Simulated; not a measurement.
# Cl_F (−1) in a 54-atom cell of LiF (Fm-3m), part 2 of 2

Wanted: the geometry of Cl_F at charge −1 in LiF (Fm-3m), and the states that it brings. We take a cell of 54 host atoms with 1 F taken out and 1 Cl put in.

Plane-wave PAW DFT, PBEsol; relaxation and single points of a defect supercell at fixed charge in a uniform background.

So far: Set-up; Relaxation, PBEsol.

### Step 3. Single point on the relaxed structure

Level of this step: plane-wave PAW DFT, PBEsol; single point of a charged defect supercell on the structure relaxed with PBEsol; PAW set soft_1.

The relaxed structure is kept and the sampling changed to a 2×2×2 shifted mesh. This run also reports how far each state near the gap is spread, and the spin density at the nuclei.

The sampling is now a 2×2×2 shifted mesh.

qm1_M1.point/input.yaml reads:

```yaml
crystal:
  checkpoint: "../qm1_M1.relax.run"
  host: checkpoint
total_charge: -1
basis:
  ecutwfc: 420
  xc_grid: 2
hamiltonian:
  xc: pbesol
  pseudopotentials: { kind: paw, paw: { folder: soft_1 }, xc_functional: pbe }
kpoints:
  mp_grid: { grid: [2, 2, 2], shift: [0.5, 0.5, 0.5] }
magnetization:
  spin_polarized: true
  initial_magnetization: 1
  spin_locking: { lock_magnetization: hard }
scf:
  occupations: { method: fermi_dirac, width: 0.01 }
  max_iter: 100
output:
  forces: true
  eigenvalues: true
  charged_corrections:
    epsilon: 2.09
    static_epsilon: 9.46
    defect_position: [0.5, 0.5, 0.5]
  eigenstates: { localisation: true }
  populations: true
  efg: {}
  band_densities: [{ bands: [v1, v1] }, { bands: [c1, c1] }]
  write_density: true
  write_potential: true
  volumetric_format: npy
  elf: true
checkpoint:
  read: "../qm1_M1.relax.run"
  write: "../qm1_M1.point.run"
  compress: false
  write_wavefunctions: false
  write_every: 100000
```

Run with:

```console
dft run input.yaml --threads 4 --pin off --max-ram 7536MiB --backend cpu --events-out ev --progress --plain --runs-dir out
```

Numbers of over 12 decimals in the logs are rounded to 6 here.

The program printed:

```text
[...]
crystal.checkpoint: the structure is that of <dir>, a `relax` run, at its step 5: its result, under pbesol at a charge of -1 e; 54 atoms read, 0 with a starting moment; crystal.structure_sha256 for this input is
[...]
Crystal: 54 atoms, lattice volume = 434.138 Å³
Basis set: ecut = 420 eV, 8441 PW (Γ), exchange–correlation on 120×120×120 points (8 copies of the dense FFT grid, shifted against one another)
Bands: 190, of which v1, the nominal top of the filled ones, is band 136 counted from 1 (135 counted from 0)
Symmetry: 1 space group operations
[...]
k-points: 4 of 8 (time reversal used)
[...]
Starting moments: Σ|m| = 1 μB on 54 of 54 sites; this step starts from the density that it was given
[...]
SCF iter   8: F=-27425.592031 eV  HF=-27425.592031 eV  |F-HF|=1.35e-10  |Δ(HF+E_count)|=   1.22e-9  Δρ=1.81e-7 (↑1.63e-7 ↓1.81e-7)  dr2=2.98e-10  dr2_m=1.57e-11  M=1.000 μB ∫|m|=1.018 μB  ethr=1.09e-12  ⟨swp⟩=5.5  Hψ=5460  notcnv=0
SCF 1 converged in 8 iterations: F = -27425.592031 eV  dr2 = 2.98e-10
[...]
SCF converged after 8 iterations
Stability checked in part: among states of this total moment the steps that led to this state did not find it unstable. No probe was made; neither looks for a lower state of another moment (fixed_total_moment; see scf.lower_state_search)
Magnetization: 1.0000 μB (136.0000 up, 135.0000 down)
Absolute magnetization: 1.0197 μB (∫|ρ↑−ρ↓|, with the PAW one-centre terms)
[...]
Per-site moments (μB) at R_I (Å): [(0.00737213, 0.815561), (0.00435754, 0.825622), (0.00662659, 0.806940), [... 51 left out ...]
Free energy (F): -27425.592031 eV
[...]
Internal energy: -27425.592031 eV  (E = F + TS)
E sigma→0 (E₀):  -27425.592031 eV
Fermi energy:    10.864688 (↑ 11.225999, ↓ 6.466755) eV
[...]
--- Forces (eV/Å), atoms counted from 1 ---
  atom   1  Li    -0.00056105    -0.00048805     0.00009215
  atom   2  F      0.00876967     0.00815762     0.00760644
  [... 25 atoms left out ...]
  atom  28  Cl    -0.00029768     0.00054070     0.00103681
  atom  29  Li     0.00413488     0.00236119     0.00827730
  atom  30  F      0.00515312     0.00459153    -0.00018293
  [... 2 atoms left out ...]
  atom  33  Li     0.00180085     0.00810569     0.00184089
  atom  34  F      0.00523646     0.00031447     0.00342840
  atom  35  Li    -0.00835536    -0.00425246    -0.00267389
  [... 9 atoms left out ...]
  atom  45  Li     0.00848866     0.00376352     0.00209699
  atom  46  F     -0.00002145     0.00595450     0.00420866
  atom  47  Li    -0.00244945    -0.00848807    -0.00366770
  [... 3 atoms left out ...]
  atom  51  Li    -0.00372006    -0.00492616    -0.00821979
  [... 3 atoms left out ...]
  max |Σ_I F_I| component: 3.13e-7 eV/Å
--- PAW observables at the nuclei: V_zz in 10²¹ V/m², potentials from the cell's mean, atoms counted from 1 ---
  [... 54 lines on atoms farther from the defect left out ...]
  atom  28  Cl V_zz =    +0.101878   η = 0.0419   by run symmetry: allowed
            electrostatic potential = -1774.324417 V   contact ρ = 24193.981363 e/Å³   contact ρ_s (e/Å³): all electrons +0.591820, valence +0.597457
  atom  29  Li V_zz =    -0.053945   η = 0.0480   by run symmetry: allowed
[...]
atom  30  F  V_zz =    -1.288708   η = 0.5498   by run symmetry: allowed
[...]
atom  33  Li V_zz =    -0.053741   η = 0.0483   by run symmetry: allowed
[...]
atom  34  F  V_zz =    -1.288162   η = 0.5493   by run symmetry: allowed
[...]
atom  35  Li V_zz =    -0.053971   η = 0.0468   by run symmetry: allowed
[...]
atom  45  Li V_zz =    -0.053924   η = 0.0473   by run symmetry: allowed
[...]
atom  46  F  V_zz =    -1.288391   η = 0.5514   by run symmetry: allowed
[...]
atom  47  Li V_zz =    -0.053839   η = 0.0464   by run symmetry: allowed
[...]
atom  51  Li V_zz =    -0.053714   η = 0.0464   by run symmetry: allowed
[...]
--- Charged-cell corrections in eV (Makov–Payne, q = -1.000 e, ε = 2.090 of the electrons, 9.460 with the ions) ---
[...]
E_corr1          = +1.314032  (monopole, q²α_M/2εL)
  F Makov-Payne    = n/a  (the rows are of the electrons' constant alone; dft place-levels tells what screens the charge)
[...]
--- Band table (eV; the first three rows and the last of 8) ---
[...]
[... further k-points left out ...]
--- Löwdin populations: 54 sites ---
  site symbol       q [e]    m [muB]
     0     Li      2.2615     0.0428
     1      F      7.7282     0.0096
  [... 25 atoms left out ...]
    27     Cl      7.5916     0.0137
    28     Li      2.2560     0.0168
    29      F      7.7290     0.0077
  [... 2 atoms left out ...]
    32     Li      2.2560     0.0168
    33      F      7.7290     0.0077
    34     Li      2.2560     0.0168
  [... 9 atoms left out ...]
    44     Li      2.2560     0.0168
    45      F      7.7290     0.0077
    46     Li      2.2560     0.0168
  [... 3 atoms left out ...]
    50     Li      2.2559     0.0168
  [... 3 atoms left out ...]
  spilling = 0.006179 (of n_electrons = 271.000000)
--- Band densities, each state counted as filled ---
  window                                       electrons  max residual (eV)  cut levels
  bands: [v1, v1]                    1.000000 + 1.000000             1.1e-4           0
  bands: [c1, c1]                    1.000000 + 1.000000             1.5e-4           0
```

Wall time 75 s (4 threads of Arm Neoverse V1, shared host); peak memory 2 GiB.

Reading the cycles: dr2 is the Hartree energy of the density residual (eV), the measure of convergence; HF is the Harris–Foulkes estimate of the energy, which meets the free energy F at convergence.

Under PBEsol at a 2×2×2 shifted mesh the largest force component on this structure is 0.02 eV/Å.

From eigenstates.tsv, first k-point; energies on the run's zero. The participation number counts the atoms that a state is spread over, of 54; bands count from 0.

```tsv
spin	band	energy (eV)	occupation	participation	largest share on	share
down	129	1.108	1.00	16.2	F2	0.11
down	130	1.166	1.00	24.3	F48	0.06
down	131	1.167	1.00	24.3	F20	0.07
down	132	2.115	1.00	3.2	Cl28	0.54
down	133	2.252	1.00	3.5	Cl28	0.51
down	134	2.252	1.00	3.5	Cl28	0.51
down	135	10.675	0.00	52.8	F6	0.02
down	136	11.573	0.00	43.8	Cl28	0.05
down	137	11.744	0.00	45.8	Li27	0.03
down	138	11.832	0.00	36.8	Cl28	0.07
down	139	11.832	0.00	36.8	Cl28	0.07
up	130	1.154	1.00	24.4	F48	0.06
up	131	1.154	1.00	24.4	F20	0.06
up	132	2.107	1.00	3.2	Cl28	0.54
up	133	2.244	1.00	3.4	Cl28	0.51
up	134	2.244	1.00	3.4	Cl28	0.51
up	135	10.540	1.00	52.5	F6	0.02
up	136	11.472	0.00	45.4	Cl28	0.04
up	137	11.619	0.00	46.3	Li27	0.03
up	138	11.740	0.00	37.4	Cl28	0.06
up	139	11.741	0.00	37.4	Cl28	0.06
up	140	11.998	0.00	41.8	F18	0.04
```

Löwdin populations of the atoms near the centre, and their excess over far atoms of the same element, which can also hold differences between inequivalent host sites (the log counts sites from 0):

```tsv
atom	distance from the centre (Å)	electrons	excess
Cl28	0.01	7.592	-
Li47	2.19	2.256	0.003
Li35	2.19	2.256	0.003
Li51	2.19	2.256	0.003
Li29	2.20	2.256	0.003
Li45	2.20	2.256	0.003
Li33	2.20	2.256	0.003
F30	2.88	7.729	0.000
```

The atoms' spheres hold 0.26 of the 1 μB, none over 0.01 μB.

Isotropic hyperfine couplings from the contact spin densities (Fermi contact term with core polarisation, no dipolar part), the largest:

```tsv
atom	isotope	distance from the centre (Å)	contact spin density (e/Å³)	A (MHz)
F6	19F	4.03	1.20	745.2
F42	19F	4.03	1.20	745.1
F18	19F	4.03	1.19	744.9
F38	19F	4.03	1.19	744.4
F14	19F	4.04	1.19	744.2
F50	19F	4.03	1.19	743.9
F2	19F	4.90	1.00	626.1
F54	19F	4.90	1.00	625.0
F4	19F	4.90	0.935	583.2
F8	19F	4.90	0.934	582.3
```

Spin density in the ac plane at fractional y = 0.500, through the centre, with atoms of F and Cl within 0.45 Å of it.

Ten even steps from '_' (-0.01 × 1e-2 e/Å³) to '@' (1.55 × 1e-2 e/Å³), each cell a mean:
```
________..::::::..________......................
__________..::::..__________......________......
..__::++..__..::..____==--____....____==::__....
..__..##**____....____++%%::__....____##@@::__..
::..__..--..____....____--::__..::..__..##==__..
::::..____________..__________..::::..________..
::::::..______________________....::::..______..
..::::......__________________......::::........
............__________________..................
..__________________..______________________....
____..--____________......____________::::____..
____..##++__________........__________--%%--____
..____--++..__________......____________++==____
....____________________......__________________
........________..__________________....________
....................__________________..........
....__....::::::..______________________..::::::
..________..::::..________________________..::::
..____--..__..::..____..______....____..____..::
..____##@@..__....____++++____....____--**..__..
....__::##--__......__--##--__......__..##++____
......__________....____....__..::::..__..::____
........______........________..::::::..________
........................____......::::::....____
```
Columns run along a (8.5 Å), rows up along c (8.5 Å). Atoms in or near the plane, at fractional coordinates: F at (0.17, 0.17), F at (0.16, 0.50), F at (0.16, 0.84), F at (0.50, 0.16), Cl at (0.50, 0.50), F at (0.50, 0.84), F at (0.84, 0.16), F at (0.84, 0.50), F at (0.83, 0.83).

ELF in the ac plane at fractional y = 0.500, through the centre, with atoms of F and Cl within 0.45 Å of it. It is the smooth field of the valence electrons, not physical close to the nuclei.

Ten even steps from '_' (0.03) to '@' (0.86), each cell a mean:
```
..==++==::________--++++::________--++==..______
::##%%%%##--____::**%%%%##==____::**%%%%##--____
::##@@%%%%%%--__..##@@%%%%%%==__::##@@%%%%%%--__
..**%%##**@@##..__++@@##**%%##::__++@@##**%%##..
__--##%%##@@%%--__::##%%%%%%%%==__::##%%##%%%%==
____--##@@@@##--____::**%%@@%%++____--##@@@@%%++
______::++**==..______..--****--______::++##**--
__________....__..====--......____________::::__
..--++==..____..++%%@@%%**::______--++==::______
::##%%%%##::__::##@@@@@@@@%%==__..**%%%%##==____
::##@@%%%%##::..**@@@@##%%@@%%::..**@@%%%%%%==__
..**@@####%%++..==@@@@++--%%@@**..--%%%%**%%##::
__--%%%%##%%%%::..##@@##++##@@%%--..**%%##%%%%++
____==%%@@@@%%--__--%%@@@@@@@@@@==__::##@@@@%%++
______::**##**::____--##@@@@@@%%==____::++##**--
__________::::________..==**##++..________..::__
__--++==::________::--::....::..__..----..______
::**%%%%##--____::**%%##++::____..==##%%##--____
::##@@%%%%%%--__::##@@%%%%##::__..**@@@@@@%%--__
__++%%##**%%##::__**@@####%%##..__++@@##**%%##::
__::##%%##%%%%==__::%%%%##%%%%==__::##%%##%%%%==
____--##%%@@%%++____==%%@@@@%%++____--##%%@@%%++
______::++##**--______--**####--______--**####==
__________::::__________..::::..________..::::..
```
Columns run along a (8.5 Å), rows up along c (8.5 Å). Atoms in or near the plane, at fractional coordinates: F at (0.17, 0.17), F at (0.16, 0.50), F at (0.16, 0.84), F at (0.50, 0.16), Cl at (0.50, 0.50), F at (0.50, 0.84), F at (0.84, 0.16), F at (0.84, 0.50), F at (0.83, 0.83).

Valence density in the ac plane at fractional y = 0.500, through the centre, with atoms of F and Cl within 0.45 Å of it. It is the smooth field of the valence electrons, not physical close to the nuclei.

Ten steps, logarithmic in the rise over the least value, from '0' (0 e/Å³) to '9' (12 e/Å³), each cell a mean:
```
122210000122100001221000
135542001355420013454200
147885201368852013687520
037997310269984103699741
014798510147985201489852
001466420014564200146642
000123210001232100013331
000000101111110000000110
012210002333210001221000
134531012455431002454200
147874112455553113688520
137997311455454212599841
015898411255555311479852
002566420135555310146652
000133210012444310012331
000001100001122210000110
012210000121111001211000
134541001244310012453200
136874101368741003687520
036997410369973102699841
014798520158985201479852
002466420025775200147752
000133310001343100013432
000001100000111000000111
```
Columns run along a (8.5 Å), rows up along c (8.5 Å). Atoms in or near the plane, at fractional coordinates: F at (0.17, 0.17), F at (0.16, 0.50), F at (0.16, 0.84), F at (0.50, 0.16), Cl at (0.50, 0.50), F at (0.50, 0.84), F at (0.84, 0.16), F at (0.84, 0.50), F at (0.83, 0.83).

From the caveats of place-levels on the PBEsol run of this state at a 2×2×2 shifted mesh, each cut to its opening words:

- charge −1 (1 μB): it parts from the run at its places by a charge that spreads by about 2.3 Å along one vector (1.2 Å or more is wide), by its potential at epsilon 2.09, taken [...]
- charge −1 (1 μB): a band-filling correction moves a carrier to the host's band edge, which changes its energy by -0.755 eV
- charge −1 (1 μB): its alignment with the host at atomic sites is doubtful: the cell is too small to show whether the defect's potential has decayed: take a larger one
- charge −1 (1 μB): its moments are held at its close (magnetization.spin_locking), by a field of 0.190 eV a Bohr magneton, and its energy and levels are of the state that this [...]

### Step 4. Results

```json
{
 "charge": "−1",
 "total moment": "1.00 μB, locked in the input",
 "energy gained in the first finished relaxation of this state as set up": "1.35 eV, from the randomly displaced start",
 "largest displacement from the ideal sites": "0.19 Å",
 "neighbours of Cl28": "Li 2.19, Li 2.19, Li 2.19, Li 2.19, Li 2.19, Li 2.19 Å",
 "move of Cl28 off its site": "0.00 Å",
 "states at the filling edge": "highest filled above lowest empty"
}
```

At charge −1 the cell relaxes by 1.35 eV from its start (a figure that depends in part on that start) in its first finished relaxation; after the last one (PBEsol) atoms stand up to 0.19 Å from the ideal sites. place-levels (PBEsol) holds charge −1 at 1 μB, and puts (0/−1) at 9.13 eV (with band filling) above the valence top, with a gap of 9.06 eV. The energy fell by 1.349 eV from the randomly displaced start; against the sites as typed, Li33 ends farthest off, by 0.19 Å, once the mean shift is taken out. Against a neutral run at the same places, place-levels reads the difference in charge as wide (2.28 Å where it is widest against the cell, wide from 1.20 Å); the carrier so read can be that of either run. Under PBEsol at a 2×2×2 shifted mesh, the highest filled level lies above the lowest empty one, over k-points or spin channels, under a smearing of 0.01 eV. Under PBEsol at a 2×2×2 shifted mesh, the place-levels run that reads this state adds a band-filling term of -0.75 eV, which it does where it finds carriers beyond a band edge of the host. Under PBEsol the spin or a carrier reads as spread out; as far as it is, those hyperfine couplings shrink as the cell grows and aren't those of a centre alone. What this leaves open: the images are only 8.5 Å apart; PBEsol makes the gap too small and tends to spread out bound carriers.

[Logs are printed without paths, hosts, clocks, repeated set-up lines and the standing remarks that a program may print on its own settings, such as how far it seeks lower states.]

[Hosts, paths, dates, database ids (printed as entryN), source tags and the programs' standing remarks are cut or masked in the printed files.]

[A defect's name tells the site on which it was built; relaxed atoms can leave that site.]

[For some hosts the program warned that the k-mesh of the response run may be too coarse for force constants and the static dielectric constant; such warnings are not shown here.]
